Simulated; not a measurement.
# NiBi: parallel and opposed starts

Several magnetic starts are tried on NiBi.

Program: an electronic-structure code. Level of theory: PBE with U = 5.4 eV on Ni d, ortho-atomic projectors; plane waves, U on orthogonalised atomic orbitals unless named otherwise, collinear spin, no spin–orbit coupling. Results are calculated unless marked as measured.

The database entry behind the starting cell lists a pressure of 36.8 GPa, so it need not match the best structure at ambient conditions.

### Step 1. The starting structure

Symmetry: Cmcm, No. 63, orthorhombic system. Conventional cell: a = 3.387 Å, b = 9.408 Å, c = 3.759 Å, α = 90.00°, β = 90.00°, γ = 90.00°. Ni has 2 Ni at 2.39 Å and 7 Bi at 2.60 to 2.68 Å nearest. Nearest to Bi lie 7 Ni at 2.60 to 2.68 Å. Farther neighbours are not listed.

Structure file:

```cif
data_structure
_symmetry_space_group_name_H-M 'P 1'
_symmetry_Int_Tables_number 1
_cell_length_a 4.9996
_cell_length_b 4.9996
_cell_length_c 3.7587
_cell_angle_alpha 90.000
_cell_angle_beta 90.000
_cell_angle_gamma 140.397
_cell_volume 59.89
loop_
_atom_site_label
_atom_site_type_symbol
_atom_site_fract_x
_atom_site_fract_y
_atom_site_fract_z
_atom_site_occupancy
Ni1 Ni 0.57880 0.42120 0.25000 1
Ni2 Ni 0.42120 0.57880 0.75000 1
Bi3 Bi 0.85860 0.14140 0.25000 1
Bi4 Bi 0.14140 0.85860 0.75000 1
```

### Step 2. Which atoms carry moments

One run in the crystal's own cell, under PBE with U = 5.4 eV on Ni d, ortho-atomic projectors, shows which elements keep a moment. Transition or f elements with 0.3 μB or more enter the spin model; moments induced on other atoms do not.

File input.yaml:

```yaml
crystal:
  lattice:
    - [1.69365, -4.70395, 0.0]
    - [1.69365, 4.70395, 0.0]
    - [0.0, 0.0, 3.7587]
  atoms:
    - { symbol: Ni, position: [0.5788, 0.4212, 0.25], spin: 1.0 }
    - { symbol: Ni, position: [0.4212, 0.5788, 0.75], spin: 1.0 }
    - { symbol: Bi, position: [0.8586, 0.1414, 0.25] }
    - { symbol: Bi, position: [0.1414, 0.8586, 0.75] }
magnetization:
  spin_polarized: true
kpoints:
  mp_grid: { grid: [12, 12, 10] }
hamiltonian:
  xc: pbe
  hubbard:
    sites: [{ species: Ni, l: d, u_eff: 5.4 }]
    projectors: ortho-atomic
scf:
  occupations: { method: fermi_dirac, width: 0.1 }
output:
  eigenvalues: true
```

Started as:

```sh
$ dft run input.yaml --threads 4 --pin off --max-ram 8192MiB --backend cpu --events-out ev --progress --plain --runs-dir out
```

Numbers of over 12 decimals in the logs are rounded to 6 here.

What it wrote:

```text
Engine: dft, aarch64-unknown-linux-gnu
Pseudopotentials: kind: paw
Pseudopotential: Ni, paw, valence charge 18, recommended cutoff 420 eV (normal), Ni.paw
Pseudopotential: Bi, paw, valence charge 15, recommended cutoff 420 eV (normal), Bi.paw
Functional definition: PBE
  parameter kappa = 0.804
  parameter beta = 0.066725
  exchange = pbe_x(kappa = kappa, mu = beta*pi^2/3)
  correlation = pbe_c(beta = beta)
Crystal: 4 atoms, lattice volume = 59.890 Å³
Basis set: ecut = 420 eV, 1183 PW (Γ)
Bands: 41, of which v1, the nominal top of the filled ones, is band 33 counted from 1 (32 counted from 0)
Symmetry: 8 space group operations
Space group: Cmcm (ITA 63), of the structure as read, at distance tolerance 3.9e-5 Å
Magnetic group: BNS 63.457 (UNI 555), of the structure as read, at distance tolerance 3.9e-5 Å
k-points: 258 of 1440
Non-local potential: Ni, projectors of the file, l = 0: 3, l = 1: 2, l = 2: 3, l = 3: 1
Non-local potential: Bi, projectors of the file, l = 0: 2, l = 1: 2, l = 2: 2, l = 3: 2
PAW form: soft (Blöchl's): semilocal exchange-correlation on the pseudo side does not see the compensation charge
PAW one-centre angular grid: Ni, 590 points (default); XC on 64 Gauss nodes
PAW one-centre angular grid: Bi, 590 points (default); XC on 64 Gauss nodes
Initial density: superposition of atomic densities (chi_scale 0.1, normalization cell)
Starting moments: Σ|m| = 2 μB on 2 of 4 sites
Initial wavefunctions: pseudopotential atomic-orbital guess
Functional: x = pbe(κ = 0.804, μ = 0.219515), c = pbe(β = 0.066725)
SCF iter   1: F=—  HF=-36470.184515 eV  |F-HF|=—  |Δ(HF+E_count)|=         —  Δρ=1.82e-1 (↑4.93e-2 ↓1.82e-1)  dr2=2.89e1  dr2_m=2.64e0  M=0.192 μB ∫|m|=0.351 μB  β_m=0.30  ethr=3.10e-3  ⟨swp⟩=7.6  Hψ=86992  notcnv=0  defer=56
preconditioner: auto → Kerker (q_TF=auto, 2.773 Å⁻¹)  [metal: Δε(μ)=0.011 eV  Ē_g=17.752 eV  σ=0.100 eV  W_gap=0.03  n_scr=26 (ndim 8)  ℏωp=33.9 eV  f_vac=0.000  D(μ)=1.12/eV (n_scr^D=4)]
spin=Collinear: Kerker preconditioning applied to the charge; magnetization (m = ρ↑ − ρ↓) channel mixes plain (no charge-response kernel on spin).
SCF iter   2: F=—  HF=-36467.388093 eV  |F-HF|=—  |Δ(HF+E_count)|=    2.80e0  Δρ=6.28e-2 (↑3.53e-2 ↓6.28e-2)  dr2=4.29e0  dr2_m=1.03e0  M=0.271 μB ∫|m|=0.477 μB  β_m=0.30  ethr=3.10e-3  ⟨swp⟩=3.1  Hψ=48543  notcnv=0  defer=905
SCF iter   3: F=—  HF=-36466.880939 eV  |F-HF|=—  |Δ(HF+E_count)|=   5.07e-1  Δρ=4.71e-2 (↑2.89e-2 ↓4.71e-2)  dr2=2.41e0  dr2_m=6.23e-1  M=0.220 μB ∫|m|=0.405 μB  β_m=0.30  ethr=3.10e-3  ⟨swp⟩=2.0  Hψ=28261  notcnv=0  defer=880
[...]
SCF 1 converged in 16 iterations: F = -36466.395871 eV  dr2 = 9.17e-10
[...]
Symmetry: 1 space group operations
k-points: 724 of 1440 (time reversal used)
[...]
spin=Collinear: Kerker preconditioning applied to the charge; magnetization (m = ρ↑ − ρ↓) channel mixes plain (no charge-response kernel on spin).
[...]
an SCF from ferromagnetic starting moments (1.00, 1.00, 0.00, 0.00 Bohr magnetons, atom by atom) was given up at its iteration 5, no further under the state that the run had reached than its residuals left open, since its moments had collapsed: that state stands; the SCF set out from the atoms and, under a Hubbard term, can stand on another filling of the shells than the run's state, so that by this SCF it is not known whether that order lies lower
WARN: the starting moments were not kept: the SCF closed with an absolute magnetisation of 3.4e-6 μB, where they sum to 2 μB in size (2 sites). That is at most 0.1 of that sum. Measured as dr2_m measures the in/out step, that magnetisation stands 5.6e-12 eV from none, at or under the dr2_threshold of 1.0e-7 eV: it is no larger than a step whose dr2_m would equal this threshold. The system may hold no moment; this SCF [...]
SCF converged after 16 iterations
Magnetization: -0.0000 μB (33.0000 up, 33.0000 down)
Absolute magnetization: 0.0000 μB (∫|ρ↑−ρ↓|, with the PAW one-centre terms)
Spin contamination: 0.0000 ħ² per cell (⟨S²⟩ above its minimum at these occupations)
Per-site moments (μB) at R_I (Å): [(-7.38066274409332e-7, 0.987445), (-7.380662747481383e-7, 0.987445), (2.2504340313686635e-8, 1.071488), (2.2504340787167994e-8, 1.071488)]
Free energy (F): -36466.395871 eV
Harris-Foulkes:  -36466.395871 eV  (|F-HF|=8.66e-10)
Internal energy: -36466.352620 eV  (E = F + TS)
E sigma→0 (E₀):  -36466.374245 eV
Entropy (-TS):   -0.043251 eV (-10.813 meV/atom)
Fermi energy:    20.230191 eV
--- Per-component energies (eV) ---
  E_band       = -422.407150
  E_kinetic    = 1204.126856
  E_local      = -10188.514099  (includes V_loc(G=0)·N_el)
  E_nonlocal   = 2425.200930
  E_hartree    = 4184.934921
  E_xc         = -479.214238
  E_vxc        = -517.275451  (∫ρ·V_xc dr)
  E_hubbard    = 3.827922  (on-site DFT+U / exact-exchange correction)
  E_vhub       = -42.175126  (the Hubbard potential's part of the band-sum identity)
  E_paw        = -24615.145699  (= ΣΔE_a)
  E_vpaw       = -1673.637028  (= ΣTr[D̂ρ^β])
  E_aug_tail   = 0.000134  (compensation charges beyond the density's cutoff)
  E_ewald      = -9001.569346
  E_smearing   = -0.043251  (= −TS)
  E_closure    = -0.000000  (closes the sum)
  Σ components = -36466.395871   (vs F -36466.395871, Δ=0.00e0)
--- Band table (eV; the first three rows and the last of 516) ---
  k-point 0 ↑: bands = [... 29 lower, 17.7384, 17.9275, 18.5257, 21.1718, 21.9951, 22.6587, 24.0864, 25.3266, ... 4 higher]
  k-point 1 ↑: bands = [... 29 lower, 17.8351, 17.8557, 18.4613, 21.6246, 22.2461, 22.7721, 23.1731, 25.1353, ... 4 higher]
  k-point 2 ↑: bands = [... 29 lower, 17.7367, 17.8652, 18.2685, 21.8401, 21.8902, 22.9050, 23.1142, 25.2212, ... 4 higher]
  k-point 257 ↓: bands = [... 29 lower, 17.5938, 18.2160, 18.2160, 23.7752, 23.7752, 24.8830, 24.8830, 26.4747, ... 4 higher]
Occupation matrices written to <dir>
```

Wall time 1.8 min (4 threads of Arm Neoverse V1, shared host); peak memory 2.9 GiB.

No atom keeps a moment above 0.05 μB.

The run ends non-magnetic; no element reaches 0.3 μB.

### Step 3. Parallel+ start

The parallel start is run again with a narrower occupation width, which is kinder to small moments.

input.yaml, as its differences from that of step 2:

```diff
@@ -20,3 +20,3 @@
 scf:
-  occupations: { method: fermi_dirac, width: 0.1 }
+  occupations: { method: fermi_dirac, width: 0.08 }
 output:
```

What it wrote:

```text
[...]
Crystal: 4 atoms, lattice volume = 59.890 Å³
Basis set: ecut = 420 eV, 1183 PW (Γ)
Bands: 41, of which v1, the nominal top of the filled ones, is band 33 counted from 1 (32 counted from 0)
[... 1 set-up line left out ...]
[...]
k-points: 258 of 1440
[...]
Starting moments: Σ|m| = 2 μB on 2 of 4 sites
[...]
SCF iter   1: F=—  HF=-36470.177887 eV  |F-HF|=—  |Δ(HF+E_count)|=         —  Δρ=1.82e-1 (↑4.93e-2 ↓1.82e-1)  dr2=2.89e1  dr2_m=2.65e0  M=0.189 μB ∫|m|=0.352 μB  β_m=0.30  ethr=3.10e-3  ⟨swp⟩=7.4  Hψ=86603  notcnv=0  defer=59
[...]
SCF iter  16: F=-36466.388159 eV  HF=-36466.388159 eV  |F-HF|=3.20e-10  |Δ(HF+E_count)|=  6.26e-10  Δρ=4.74e-7 (↑4.74e-7 ↓2.97e-7)  dr2=5.13e-10  dr2_m=1.09e-11  M=-0.000 μB ∫|m|=0.000 μB  ethr=1.07e-11  ⟨swp⟩=1.1  Hψ=48671  notcnv=0
SCF 1 converged in 16 iterations: F = -36466.388159 eV  dr2 = 5.13e-10
[...]
[... 1 set-up line left out ...]
k-points: 724 of 1440 (time reversal used)
[...]
SCF converged after 16 iterations
Magnetization: -0.0000 μB (33.0000 up, 33.0000 down)
Absolute magnetization: 0.0000 μB (∫|ρ↑−ρ↓|, with the PAW one-centre terms)
[...]
Per-site moments (μB) at R_I (Å): [(-8.371865671455004e-7, 0.987445), (-8.371865670345336e-7, 0.987445), (4.1813461190932995e-8, 1.071488), (4.181346100666437e-8, 1.071488)]
Free energy (F): -36466.388159 eV
[...]
Internal energy: -36466.361008 eV  (E = F + TS)
E sigma→0 (E₀):  -36466.374584 eV
Entropy (-TS):   -0.027151 eV (-6.788 meV/atom)
Fermi energy:    20.234361 eV
[...]
--- Band table (eV; the first three rows and the last of 516) ---
  k-point 0 ↑: bands = [... 29 lower, 17.7389, 17.9285, 18.5263, 21.1718, 21.9952, 22.6589, 24.0864, 25.3268, ... 4 higher]
  k-point 1 ↑: bands = [... 29 lower, 17.8355, 17.8566, 18.4619, 21.6246, 22.2462, 22.7723, 23.1732, 25.1354, ... 4 higher]
  k-point 2 ↑: bands = [... 29 lower, 17.7376, 17.8657, 18.2691, 21.8403, 21.8902, 22.9051, 23.1143, 25.2213, ... 4 higher]
  k-point 257 ↓: bands = [... 29 lower, 17.5946, 18.2167, 18.2167, 23.7753, 23.7753, 24.8830, 24.8830, 26.4747, ... 4 higher]
Occupation matrices written to <dir>
```

Elapsed: 95 s, on 4 threads; peak memory 2.8 GiB.

No atom keeps a moment above 0.05 μB.

The run ends non-magnetic.

### Step 4. Compensated +− start

Some crystals lose a parallel moment but keep an opposed one, so this pattern is tried.

input.yaml, the sections that differ from step 3:

```yaml
crystal:
  lattice:
    - [1.69365, -4.70395, 0.0]
    - [1.69365, 4.70395, 0.0]
    - [0.0, 0.0, 3.7587]
  atoms:
    - { symbol: Ni, position: [0.5788, 0.4212, 0.25], spin: 1.0 }
    - { symbol: Ni, position: [0.4212, 0.5788, 0.75], spin: -1.0 }
    - { symbol: Bi, position: [0.8586, 0.1414, 0.25] }
    - { symbol: Bi, position: [0.1414, 0.8586, 0.75] }
output:
  eigenvalues: true
  write_density: true
  write_potential: true
  elf: true
  volumetric_format: npy
# magnetization, kpoints, hamiltonian, scf: as in step 3
```

What it wrote:

```text
[...]
Crystal: 4 atoms, lattice volume = 59.890 Å³
Basis set: ecut = 420 eV, 1183 PW (Γ)
Bands: 41, of which v1, the nominal top of the filled ones, is band 33 counted from 1 (32 counted from 0)
Symmetry: 4 space group operations
[...]
k-points: 258 of 1440 (time reversal used)
[...]
Starting moments: Σ|m| = 2 μB on 2 of 4 sites
[...]
k-point 1 ↑: bands = [... 29 lower, 17.8355, 17.8566, 18.4618, 21.6246, 22.2462, 22.7723, 23.1732, 25.1354, ... 4 higher]
  k-point 2 ↑: bands = [... 29 lower, 17.7376, 17.8656, 18.2691, 21.8403, 21.8902, 22.9051, 23.1143, 25.2213, ... 4 higher]
  k-point 257 ↓: bands = [... 29 lower, 17.5946, 18.2167, 18.2167, 23.7753, 23.7753, 24.8830, 24.8830, 26.4747, ... 4 higher]
Occupation matrices written to <dir>
[key lines of the parts left out:]
SCF converged after 17 iterations
Magnetization: -0.0000 μB (33.0000 up, 33.0000 down)
Free energy (F): -36466.388159 eV
Fermi energy:    20.234353 eV
```

The job ended after 4.7 min (4 threads; peak memory 2.9 GiB).

No atom keeps a moment above 0.05 μB.

The run ends non-magnetic.

### Step 5. Compensated q=(1/2,1/2,1/2) +−+− start

Some crystals lose a parallel moment but keep an opposed one, so this pattern is tried.

input.yaml, the sections that differ from step 4:

```yaml
crystal:
  lattice:
    - [3.3873, -9.4079, 0.0]
    - [3.3873, 0.0, 0.0]
    - [1.69365, -4.70395, 3.7587]
  atoms:
    - { symbol: Ni, position: [0.9538, 0.4212, 0.25], spin: 1.0 }
    - { symbol: Ni, position: [0.4538, 0.4212, 0.25], spin: -1.0 }
    - { symbol: Ni, position: [0.5462, 0.5788, 0.75], spin: 1.0 }
    - { symbol: Ni, position: [0.0462, 0.5788, 0.75], spin: -1.0 }
    - { symbol: Bi, position: [0.2336, 0.1414, 0.25] }
    - { symbol: Bi, position: [0.7336, 0.1414, 0.25] }
    - { symbol: Bi, position: [0.2664, 0.8586, 0.75] }
    - { symbol: Bi, position: [0.7664, 0.8586, 0.75] }
kpoints:
  mp_grid: { grid: [7, 14, 14] }
output:
  eigenvalues: true
# magnetization, hamiltonian, scf: as in step 4
```

What it wrote:

```text
[...]
Crystal: 8 atoms, lattice volume = 119.780 Å³
Basis set: ecut = 420 eV, 2363 PW (Γ)
Bands: 82, of which v1, the nominal top of the filled ones, is band 66 counted from 1 (65 counted from 0)
[... 1 set-up line left out ...]
[...]
k-points: 372 of 1372
[...]
Starting moments: Σ|m| = 4 μB on 4 of 8 sites
[...]
k-point 1 ↑: bands = [... 62 lower, 18.4132, 18.4919, 21.4361, 22.1250, 22.7159, 22.9608, 23.5499, 24.2885, ... 12 higher]
  k-point 2 ↑: bands = [... 62 lower, 18.3924, 18.6568, 21.8591, 22.1522, 22.4881, 22.5799, 22.8901, 23.6418, ... 12 higher]
  k-point 371 ↓: bands = [... 62 lower, 18.9687, 19.5175, 19.9491, 20.4004, 21.1102, 21.6475, 23.8599, 23.8836, ... 12 higher]
Occupation matrices written to <dir>
[key lines of the parts left out:]
SCF converged after 16 iterations
Magnetization: 0.0000 μB (66.0000 up, 66.0000 down)
Free energy (F): -72932.766515 eV
Fermi energy:    20.218120 eV
```

Wall time 7.7 min (4 threads); peak memory 6.3 GiB.

No atom keeps a moment above 0.05 μB.

The run ends non-magnetic.

### Step 6. Results

| Property | Result |
| --- | --- |
| start “parallel ++” | non-magnetic |
| start “compensated +−” | non-magnetic |
| start “compensated q=(1/2,1/2,1/2) +−+−” | non-magnetic |

In words: NiBi keeps no moment at this level from any start that finished.

[Logs and program files are shortened in this print: banners, set-up blocks, solver, clock and traceback lines can be left out without a mark of their own.]

[Logs are printed without paths, hosts, clocks, repeated set-up lines and the standing remarks that a program may print on its own settings, such as how far it seeks lower states.]

[Hosts, paths, dates, database ids (printed as entryN), source tags and the programs' standing remarks are cut or masked in the printed files.]

[Where a cell is said to come from a database of computed structures, the database is the Materials Project.]
